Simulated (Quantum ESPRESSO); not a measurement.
# Monolayer T-MgBr2: surface electronic structure, part 3 of 5

Aim: the bands that angle-resolved photoemission would see on monolayer T-MgBr2, and the vacuum level.

Quantum ESPRESSO 7.5; DFT, PBEsol, plane waves, ultrasoft GBRV pseudopotentials, scalar-relativistic (the session's first sound run).

So far, gap on the k-mesh (eV): step 2 (relaxing the atoms) 4.85.

## 5. Bands by layer

The bands are solved at chosen points on the fixed potential, and their plane-wave coefficients give each state's share by layer.

bands.in

```
&control
  calculation = 'bands'
  prefix = 'pes'
  outdir = './tmp'
  pseudo_dir = './pp'
  verbosity = 'high'
/
&system
  ibrav = 0
  nat = 3
  ntyp = 2
  ecutwfc = 40.0
  ecutrho = 200.0
  occupations = 'smearing'
  nbnd = 20
  smearing = 'fd'
  degauss = 0.00147
/
&electrons
  conv_thr = 1.8e-08
  mixing_beta = 0.3
  electron_maxstep = 120
  mixing_mode = 'local-TF'
  diago_full_acc = .true.
/
ATOMIC_SPECIES
Br 79.9040 br_pbesol_v1.4.uspp.F.UPF
Mg 24.3050 mg_pbesol_v1.4.uspp.F.UPF
CELL_PARAMETERS angstrom
 3.810000230 0.000000000 0.000000000
 -1.905000110 3.299555450 0.000000000
 0.000000000 0.000000000 18.130000380
ATOMIC_POSITIONS crystal
Br 0.333333330 0.666666670 0.582739740
Mg 0.000000000 0.000000000 0.500000000
Br 0.666666670 0.333333330 0.417260260
K_POINTS crystal
48
 0.33333333 0.33333333 0.00000000 1
 0.31666667 0.31666667 0.00000000 1
 0.30000000 0.30000000 0.00000000 1
 0.28333333 0.28333333 0.00000000 1
 0.26666667 0.26666667 0.00000000 1
 0.25000000 0.25000000 0.00000000 1
 ! [... 40 more points ...]
 0.36666667 0.26666667 0.00000000 1
 0.35000000 0.30000000 0.00000000 1
```

Command:

```sh
$ OMP_NUM_THREADS=1 mpirun -n 4 pw.x -nk 4 -in bands.in > bands.out
```

The program printed:

```text
[banner, memory and clock lines left out]
Program PWSCF v.7.5 starts

          URL

     Atomic positions and unit cell read from directory:
     ./tmp/pes.save/

     Message from routine setup:
     using ibrav=0 with symmetry is DISCOURAGED, use correct ibrav instead

     G-vector sticks info

     bravais-lattice index     =            0
     lattice parameter (alat)  =       7.1999  a.u.
     unit-cell volume          =    1538.0656 (a.u.)^3
     number of atoms/cell      =            3
     number of atomic types    =            2
     number of electrons       =        24.00
     number of Kohn-Sham states=           20
     kinetic-energy cutoff     =      40.0000  Ry
     charge density cutoff     =     200.0000  Ry
     Exchange-correlation= SLA  PW   PSX  PSC
                           (   1   4  10   8   0   0   0)

     celldm(1)=   7.199857  celldm(2)=   0.000000  celldm(3)=   0.000000
     celldm(4)=   0.000000  celldm(5)=   0.000000  celldm(6)=   0.000000

     crystal axes: (cart. coord. in units of alat)
               a(1) = (   1.000000   0.000000   0.000000 )
               a(2) = (  -0.500000   0.866025   0.000000 )
               a(3) = (   0.000000   0.000000   4.758530 )

     reciprocal axes: (cart. coord. in units 2 pi/alat)
               b(1) = (  1.000000  0.577351 -0.000000 )
               b(2) = (  0.000000  1.154701  0.000000 )
               b(3) = (  0.000000 -0.000000  0.210149 )

     PseudoPot. # 1 for Br read from file:
     ./pp/br_pbesol_v1.4.uspp.F.UPF
     Pseudo is Ultrasoft + core correction, Zval =  7.0
     Generated by new atomic code, or converted to UPF format
     Using radial grid of  879 points,  6 beta functions with:
                l(1) =   0
                l(2) =   0
                l(3) =   1
                l(4) =   1
                l(5) =   2
                l(6) =   2
     Q(r) pseudized with  8 coefficients,  rinner =    1.200   1.200   1.200
                                                       1.200   1.200

     PseudoPot. # 2 for Mg read from file:
     ./pp/mg_pbesol_v1.4.uspp.F.UPF
     Pseudo is Ultrasoft, Zval = 10.0
     Generated by new atomic code, or converted to UPF format
     Using radial grid of  821 points,  7 beta functions with:
                l(1) =   0
                l(2) =   0
                l(3) =   0
                l(4) =   1
                l(5) =   1
                l(6) =   2
                l(7) =   2
     Q(r) pseudized with  8 coefficients,  rinner =    1.200   1.200   1.200
                                                       1.200   1.200

     atomic species   valence    mass     pseudopotential
     Br                7.00    79.90400     Br( 1.00)
     Mg               10.00    24.30500     Mg( 1.00)

     12 Sym. Ops., with inversion, found

                                    s                        frac. trans.

      isym =  1     identity

 cryst.   s( 1) = (     1          0          0      )
                  (     0          1          0      )
                  (     0          0          1      )

 cart.    s( 1) = (  1.0000000  0.0000000  0.0000000 )
                  (  0.0000000  1.0000000  0.0000000 )
                  (  0.0000000  0.0000000  1.0000000 )

      isym =  2     180 deg rotation - cart. axis [1,0,0]

 cryst.   s( 2) = (     1          0          0      )
                  (    -1         -1          0      )
                  (     0          0         -1      )

 cart.    s( 2) = (  1.0000000 -0.0000000  0.0000000 )
                  (  0.0000000 -1.0000000  0.0000000 )
                  (  0.0000000  0.0000000 -1.0000000 )

      isym =  3     120 deg rotation - cryst. axis [0,0,1]

 cryst.   s( 3) = (     0          1          0      )
                  (    -1         -1          0      )
                  (     0          0          1      )

 cart.    s( 3) = ( -0.5000000 -0.8660258  0.0000000 )
                  (  0.8660250 -0.5000000  0.0000000 )
                  (  0.0000000  0.0000000  1.0000000 )

      isym =  4     120 deg rotation - cryst. axis [0,0,-1]

 cryst.   s( 4) = (    -1         -1          0      )
                  (     1          0          0      )
                  (     0          0          1      )

 cart.    s( 4) = ( -0.5000000  0.8660258  0.0000000 )
                  ( -0.8660250 -0.5000000  0.0000000 )
                  (  0.0000000  0.0000000  1.0000000 )

      isym =  5     180 deg rotation - cryst. axis [0,1,0]

 cryst.   s( 5) = (    -1         -1          0      )
[...]
cart.    s( 5) = ( -0.5000000 -0.8660258  0.0000000 )
[...]
isym =  6     180 deg rotation - cryst. axis [1,1,0]

 cryst.   s( 6) = (     0          1          0      )
[...]
cart.    s( 6) = ( -0.5000000  0.8660258  0.0000000 )
[...]
isym =  7     inversion

 cryst.   s( 7) = (    -1          0          0      )
[...]
cart.    s( 7) = ( -1.0000000 -0.0000000  0.0000000 )
[...]
isym =  8     inv. 180 deg rotation - cart. axis [1,0,0]

 cryst.   s( 8) = (    -1          0          0      )
[...]
cart.    s( 8) = ( -1.0000000  0.0000000  0.0000000 )
[...]
isym =  9     inv. 120 deg rotation - cryst. axis [0,0,1]

 cryst.   s( 9) = (     0         -1          0      )
[...]
cart.    s( 9) = (  0.5000000  0.8660258  0.0000000 )
[...]
isym = 10     inv. 120 deg rotation - cryst. axis [0,0,-1]

 cryst.   s(10) = (     1          1          0      )
[...]
cart.    s(10) = (  0.5000000 -0.8660258  0.0000000 )
[...]
isym = 11     inv. 180 deg rotation - cryst. axis [0,1,0]

 cryst.   s(11) = (     1          1          0      )
                  (     0         -1          0      )
                  (     0          0          1      )

 cart.    s(11) = (  0.5000000  0.8660258  0.0000000 )
                  (  0.8660250 -0.5000000  0.0000000 )
                  (  0.0000000  0.0000000  1.0000000 )

      isym = 12     inv. 180 deg rotation - cryst. axis [1,1,0]

 cryst.   s(12) = (     0         -1          0      )
                  (    -1          0          0      )
                  (     0          0          1      )

 cart.    s(12) = (  0.5000000 -0.8660258  0.0000000 )
                  ( -0.8660250 -0.5000000  0.0000000 )
                  (  0.0000000  0.0000000  1.0000000 )

   Cartesian axes

     site n.     atom                  positions (alat units)
         1        Br     tau(   1) = (  -0.0000000   0.5773500   2.7729845  )
[...]
k(    8) = (   0.2166667   0.3752779   0.0000000), wk =   0.0416667
        k(    9) = (   0.2000000   0.3464103   0.0000000), wk =   0.0416667
        k(   10) = (   0.1833333   0.3175428   0.0000000), wk =   0.0416667
        k(   11) = (   0.1666667   0.2886753   0.0000000), wk =   0.0416667
        k(   12) = (   0.1500000   0.2598077   0.0000000), wk =   0.0416667
        k(   13) = (   0.1333333   0.2309402   0.0000000), wk =   0.0416667
        k(   14) = (   0.1166667   0.2020727   0.0000000), wk =   0.0416667
        k(   15) = (   0.1000000   0.1732052   0.0000000), wk =   0.0416667
        k(   16) = (   0.0833333   0.1443376   0.0000000), wk =   0.0416667
[...]
cryst. coord.
[...]
k(   41) = (   0.4666667   0.0666667   0.0000000), wk =   0.0416667
        k(   42) = (   0.4500000   0.1000000   0.0000000), wk =   0.0416667
        k(   43) = (   0.4333333   0.1333333   0.0000000), wk =   0.0416667
        k(   44) = (   0.4166667   0.1666667   0.0000000), wk =   0.0416667
        k(   45) = (   0.4000000   0.2000000   0.0000000), wk =   0.0416667
        k(   46) = (   0.3833333   0.2333333   0.0000000), wk =   0.0416667
        k(   47) = (   0.3666667   0.2666667   0.0000000), wk =   0.0416667
        k(   48) = (   0.3500000   0.3000000   0.0000000), wk =   0.0416667

     Dense  grid:    73403 G-vectors     FFT dimensions: (  36,  36, 160)

     Smooth grid:    52667 G-vectors     FFT dimensions: (  30,  30, 144)

     Dynamical RAM for                 wfc:       2.01 MB

     Dynamical RAM for     wfc (w. buffer):       2.01 MB

     Dynamical RAM for           str. fact:       2.24 MB

     Dynamical RAM for           local pot:       0.00 MB

     Dynamical RAM for          nlocal pot:       5.51 MB

     Dynamical RAM for                qrad:       3.03 MB

     Dynamical RAM for          rho,v,vnew:       8.11 MB

     Dynamical RAM for           G-vectors:       4.60 MB

     Dynamical RAM for          h,s,v(r/c):       0.07 MB

     Dynamical RAM for          <psi|beta>:       0.02 MB

     Dynamical RAM for                 psi:       4.01 MB

     Dynamical RAM for                hpsi:       4.01 MB

     Dynamical RAM for                spsi:       4.01 MB

     Dynamical RAM for      wfcinit/wfcrot:       4.02 MB

     Dynamical RAM for           addusdens:      58.80 MB

     The potential is recalculated from file :
     ./tmp/pes.save/charge-density

     negative rho (up, down):  7.941E-05 0.000E+00
     Starting wfcs are   13 randomized atomic wfcs +    7 random wfcs

     Band Structure Calculation
     Davidson diagonalization with overlap

     Computing kpt #:     1  of    12 on this pool

     Computing kpt #:     2  of    12 on this pool

     Computing kpt #:     3  of    12 on this pool

     Computing kpt #:     4  of    12 on this pool

     Computing kpt #:     5  of    12 on this pool

     Computing kpt #:     6  of    12 on this pool

     Computing kpt #:     7  of    12 on this pool

     Computing kpt #:     8  of    12 on this pool

     Computing kpt #:     9  of    12 on this pool

     Computing kpt #:    10  of    12 on this pool

     Computing kpt #:    11  of    12 on this pool

     Computing kpt #:    12  of    12 on this pool
     c_bands:  1 eigenvalues not converged

     ethr =  7.50E-11,  avg # of iterations = 96.4

     End of band structure calculation

          k = 0.3333 0.5774 0.0000 (  6567 PWs)   bands (ev):

   -77.7111 -44.6696 -44.6696 -44.6681 -16.8656 -16.8656  -6.9047  -6.3771
    -6.3771  -5.7373  -4.6063  -4.6063   2.5083   4.1743   4.1743   5.6114
     6.0760   6.0760   6.1788   6.5596

          k = 0.3167 0.5485 0.0000 (  6583 PWs)   bands (ev):

   -77.7111 -44.6697 -44.6694 -44.6681 -16.8832 -16.8521  -6.9233  -6.3907
    -6.3444  -5.7068  -4.6553  -4.5592   2.5043   4.1227   4.2127   5.5444
     5.9610   6.0805   6.2082   6.5707

          k = 0.3000 0.5196 0.0000 (  6581 PWs)   bands (ev):

   -77.7111 -44.6698 -44.6692 -44.6681 -16.9066 -16.8418  -6.9599  -6.4224
    -6.2619  -5.6269  -4.7090  -4.5109   2.4989   4.0410   4.2548   5.4248
     5.7961   5.9912   6.2025   6.5455

          k = 0.2833 0.4907 0.0000 (  6567 PWs)   bands (ev):

   -77.7111 -44.6699 -44.6690 -44.6681 -16.9361 -16.8354  -6.9903  -6.4518
    -6.1558  -5.5163  -4.7641  -4.4635   2.4991   3.9453   4.2815   5.2941
     5.6308   5.8516   6.1129   6.4609

          k = 0.2667 0.4619 0.0000 (  6563 PWs)   bands (ev):

   -77.7111 -44.6700 -44.6688 -44.6681 -16.9716 -16.8333  -7.0031  -6.4653
    -6.0422  -5.3880  -4.8155  -4.4190   2.5084   3.8483   4.2755   5.1492
     5.4762   5.7303   5.9413   6.3085

          k = 0.2500 0.4330 0.0000 (  6559 PWs)   bands (ev):

   -77.7111 -44.6699 -44.6687 -44.6681 -17.0128 -16.8358  -6.9944  -6.4557
    -5.9312  -5.2498  -4.8562  -4.3788   2.5272   3.7587   4.2232   4.9973
     5.3324   5.6345   5.7270   6.1096

          k = 0.2333 0.4041 0.0000 (  6557 PWs)   bands (ev):

   -77.7111 -44.6699 -44.6685 -44.6681 -17.0591 -16.8430  -6.9652  -6.4193
    -5.8307  -5.1069  -4.8783  -4.3441   2.5535   3.6815   4.1142   4.8722
     5.1886   5.5054   5.5078   5.9080

          k = 0.2167 0.3753 0.0000 (  6565 PWs)   bands (ev):

   -77.7111 -44.6698 -44.6683 -44.6682 -17.1097 -16.8546  -6.9195  -6.3546
    -5.7451  -4.9632  -4.8744  -4.3154   2.5837   3.6186   3.9520   4.7922
     5.0204   5.3066   5.3369   5.7379

          k = 0.2000 0.3464 0.0000 (  6537 PWs)   bands (ev):

[...]
4.8104   5.1454   5.1857   5.6222

          k = 0.1833 0.3175 0.0000 (  6555 PWs)   bands (ev):

[...]
4.6149   5.0121   5.1267   5.5675

          k = 0.1667 0.2887 0.0000 (  6559 PWs)   bands (ev):

[...]
4.4529   4.9063   5.1515   5.5630

          k = 0.1500 0.2598 0.0000 (  6573 PWs)   bands (ev):

[...]
4.2831   4.8388   5.1799   5.5913

          k = 0.1333 0.2309 0.0000 (  6573 PWs)   bands (ev):

[...]
4.1347   4.8186   5.1357   5.6340

          k = 0.1167 0.2021 0.0000 (  6571 PWs)   bands (ev):

[...]
4.0329   4.8470   5.0365   5.6707

          k = 0.1000 0.1732 0.0000 (  6571 PWs)   bands (ev):

[...]
4.0035   4.9151   4.9333   5.6511

          k = 0.0833 0.1443 0.0000 (  6593 PWs)   bands (ev):

[...]
4.0436   4.8552   5.0041   5.5097

[...]
k = 0.4667 0.3464 0.0000 (  6594 PWs)   bands (ev):

[...]
5.4248   6.1941   6.2777   6.6755

          k = 0.4500 0.3753 0.0000 (  6572 PWs)   bands (ev):

[...]
5.2045   6.2485   6.3187   6.7836

          k = 0.4333 0.4041 0.0000 (  6584 PWs)   bands (ev):

[...]
4.9912   6.2915   6.3677   6.8076

          k = 0.4167 0.4330 0.0000 (  6588 PWs)   bands (ev):

[...]
5.0584   6.3175   6.4095   6.7807

          k = 0.4000 0.4619 0.0000 (  6574 PWs)   bands (ev):

   -77.7111 -44.6702 -44.6688 -44.6681 -16.9348 -16.8408  -7.1347  -6.5803
    -5.9009  -5.3938  -4.7068  -4.4931   2.2952   3.8217   4.0784   4.7520
     5.2489   6.3128   6.4163   6.7632

          k = 0.3833 0.4907 0.0000 (  6598 PWs)   bands (ev):

   -77.7111 -44.6700 -44.6690 -44.6681 -16.9170 -16.8418  -7.0598  -6.5129
    -6.0767  -5.5099  -4.7063  -4.5075   2.4016   4.0034   4.1670   4.8977
     5.4840   6.2650   6.3732   6.7498

          k = 0.3667 0.5196 0.0000 (  6583 PWs)   bands (ev):

   -77.7111 -44.6699 -44.6692 -44.6681 -16.8990 -16.8457  -6.9861  -6.4479
    -6.2279  -5.6221  -4.6845  -4.5315   2.4682   4.1239   4.1616   5.2013
     5.7409   6.1783   6.3045   6.6930

          k = 0.3500 0.5485 0.0000 (  6583 PWs)   bands (ev):

   -77.7111 -44.6697 -44.6694 -44.6681 -16.8815 -16.8533  -6.9275  -6.3975
    -6.3360  -5.7058  -4.6494  -4.5646   2.5003   4.1555   4.1790   5.4945
     5.9702   6.0901   6.2342   6.6010

     XML data file, pseudopotentials, collected wavefunctions

                                        0.00s GPU  (    1269 calls)
```

It took 45 s on 4 MPI ranks of Intel Xeon 6975P-C (Granite Rapids), shared host.

A(k,E), total over k along the path and E. Zero: valence-band maximum.

Ten even steps from '0' (0.01 eV⁻¹) to '9' (5.14 eV⁻¹), each cell a mean:
```
444432253322222333320000002554
000124567554445553222222343000
111122211211211233322223210011
111100122022222012221000012211
000000001210001210002222220000
000000000012222000000000000000
000000000000000000000000000000
000000000000000000000000000000
000000000000000000000000000000
000000000000000000000000000000
000000000000000000000000000000
000000000000000000000000000000
000000000000000000000000000000
000000000123432110000000000000
222333577899999966555554443322
333455323431012344433445433333
223222343000000022222222244322
433333210000000001210000001334
443332222222222222233322223344
111110000000000000012232332211
000000000000000000000000000000
000000000000000000000000000000
```
Columns: k along the path (Å⁻¹) from 0 to 2.60; rows upwards: E (eV) from -4.74 to 8.16.

A(k,E), top over k along the path and E. Zero: valence-band maximum.

Ten even steps from '_' (0.00 eV⁻¹) to '@' (1.65 eV⁻¹), each cell a mean:
```
----------....--..................::--::____________::==----
______..::==++****====------======--::..::::::::::--::______
..................::..........::::::::::::::::::::..______..
......________....__..::::::::__..::::..____________........
__________________::..________::..______............________
____________________..::::::..______________________________
____________________________________________________________
____________________________________________________________
____________________________________________________________
____________________________________________________________
____________________________________________________________
____________________________________________________________
____________________________________________________________
__________________..::--====::::..__________________________
::::::::::--++##%%%%@@@@@@@@@@@@****++++++++++======--::::::
------==++++--::--==--..__..::--==++==------======----------
::----::::::--==::______________::::::::::::::..::====----::
------::::::::..__________________..::..______________::----
==------::::::::::::::........::::::::::::::::::::::::----==
..........______________________________..::::::::::::::....
____________________________________________________________
____________________________________________________________
```
Columns: k along the path (Å⁻¹) from 0 to 2.60; rows upwards: E (eV) from -4.74 to 8.16.

A(k,E), middle over k along the path and E. Zero: valence-band maximum.

Ten even steps from '0' (0.00 eV⁻¹) to '9' (0.79 eV⁻¹), each cell a mean:
```
998752232210001222110000004899
000235544210001122223444464000
333334310100000122233333310023
333211122011111013331000014543
000000001210000210013444430000
000000000012221000000000000000
000000000000000000000000000000
000000000000000000000000000000
000000000000000000000000000000
000000000000000000000000000000
000000000000000000000000000000
000000000000000000000000000000
000000000000000000000000000000
000000000000100000000000000000
111111222234443322222221222111
221221101210001111112233311122
001112221000000011111211233100
333322100000000000210000000233
433223344444334444332222222234
011110000001110000012222222210
000000000000000000000000000000
000000000000000000000000000000
```
Columns: k along the path (Å⁻¹) from 0 to 2.60; rows upwards: E (eV) from -4.74 to 8.16.

Peaks of A(k,E) at the labelled points: for each region the eleven nearest the zero at most, each over 6 % of that point's highest, and the highest may be left out; weight and spread sum the levels within three half widths or 0.3 eV, so near peaks share levels. Peaks of the spectral function, the first 40 of 66 rows:

```csv
point,weight on,E (eV),A (1/eV),weight near the peak,rms spread of levels (eV)
K,total,-2.96,4.167,1,0
K,total,-2.44,8.123,2,0
K,total,-1.8,4.16,1,0
K,total,-0.66,7.921,2,0
K,total,6.44,3.971,1,0
K,total,8.12,7.903,2,0
K,top,-2.96,1.133,0.271,0
K,top,-2.44,2.283,0.561,0
K,top,-1.8,1.444,0.35,0
K,top,-0.66,2.42,0.611,0
K,top,6.44,0.902,0.227,0
K,top,8.12,1.887,0.478,0
K,middle,-2.96,0.504,0.121,0
K,middle,-2.44,1.139,0.283,0
K,middle,-0.66,0.798,0.202,0
K,middle,6.44,1.327,0.334,0
K,middle,8.12,2.436,0.617,0
Γ,total,-2.94,3.998,1,0
Γ,total,-0.52,5.377,3,0.091
Γ,total,-0.34,8.937,3,0.091
Γ,total,0,8.476,2,0
Γ,total,4.84,3.968,1,0
Γ,total,5.96,4.053,1,0
Γ,total,7.12,6.071,2,0.046
Γ,total,8.1,4.087,1,0
Γ,top,-2.94,0.999,0.25,0
Γ,top,-0.52,1.593,0.935,0.089
Γ,top,-0.34,2.885,0.935,0.089
Γ,top,0,2.913,0.691,0
Γ,top,4.84,1.073,0.27,0
Γ,top,5.96,1.188,0.294,0
Γ,top,7.14,1.652,0.504,0.043
Γ,top,8.1,0.89,0.218,0
Γ,middle,-2.94,1.068,0.268,0
Γ,middle,-0.52,0.454,0.216,0.096
Γ,middle,-0.34,0.558,0.216,0.096
Γ,middle,0,0.314,0.07,0
Γ,middle,4.84,0.517,0.131,0
Γ,middle,5.96,0.324,0.08,0
Γ,middle,7.16,0.149,0.042,0.039
```

States with weight above 0.08 nearest the zero at K of the zone, within the window kept, -3.4 to 8.2 eV (levels that the program groups as degenerate share a row):

```csv
E (eV),"weight, total","weight, top","weight, middle"
-2.97,1.00,0.27,0.12
-2.44,2.00,0.56,0.28
-1.80,1.00,0.35,0.02
-0.67,2.00,0.61,0.20
6.44,1.00,0.23,0.33
8.11,2.00,0.48,0.62
```

States with weight above 0.08 nearest the zero at Γ of the zone, within the window kept, -3.4 to 8.2 eV (levels that the program groups as degenerate share a row):

```csv
E (eV),"weight, total","weight, top","weight, middle"
-2.94,1.00,0.25,0.27
-0.53,1.00,0.28,0.09
-0.34,2.00,0.65,0.12
0.00,2.00,0.69,0.07
4.85,1.00,0.27,0.13
5.96,1.00,0.29,0.08
7.06,1.00,0.17,0.01
7.15,1.00,0.34,0.03
8.10,1.00,0.22,0.02
```

States with weight above 0.08 nearest the zero at M of the zone, within the window kept, -3.4 to 8.2 eV (levels that the program groups as degenerate share a row):

```csv
E (eV),"weight, total","weight, top","weight, middle"
-3.44,1.00,0.27,0.13
-2.87,1.00,0.30,0.11
-1.24,1.00,0.30,0.14
-1.13,1.00,0.30,0.09
-0.62,1.00,0.28,0.12
-0.44,1.00,0.35,0.02
5.45,1.00,0.22,0.24
6.72,1.00,0.27,0.16
7.24,1.00,0.26,0.23
```

[end of part 3 of 5]

[Logs are printed without paths, hosts, clocks, repeated set-up lines and the standing remarks that a program may print on its own settings, such as how far it seeks lower states.]

[Hosts, paths, dates, database ids (printed as entryN), source tags and the programs' standing remarks are cut or masked in the printed files.]

[Maps of the electrostatic potential energy from the unnamed code leave out the sawtooth potential of an applied field or a dipole correction, so their vacuum need not be flat; work functions include it.]
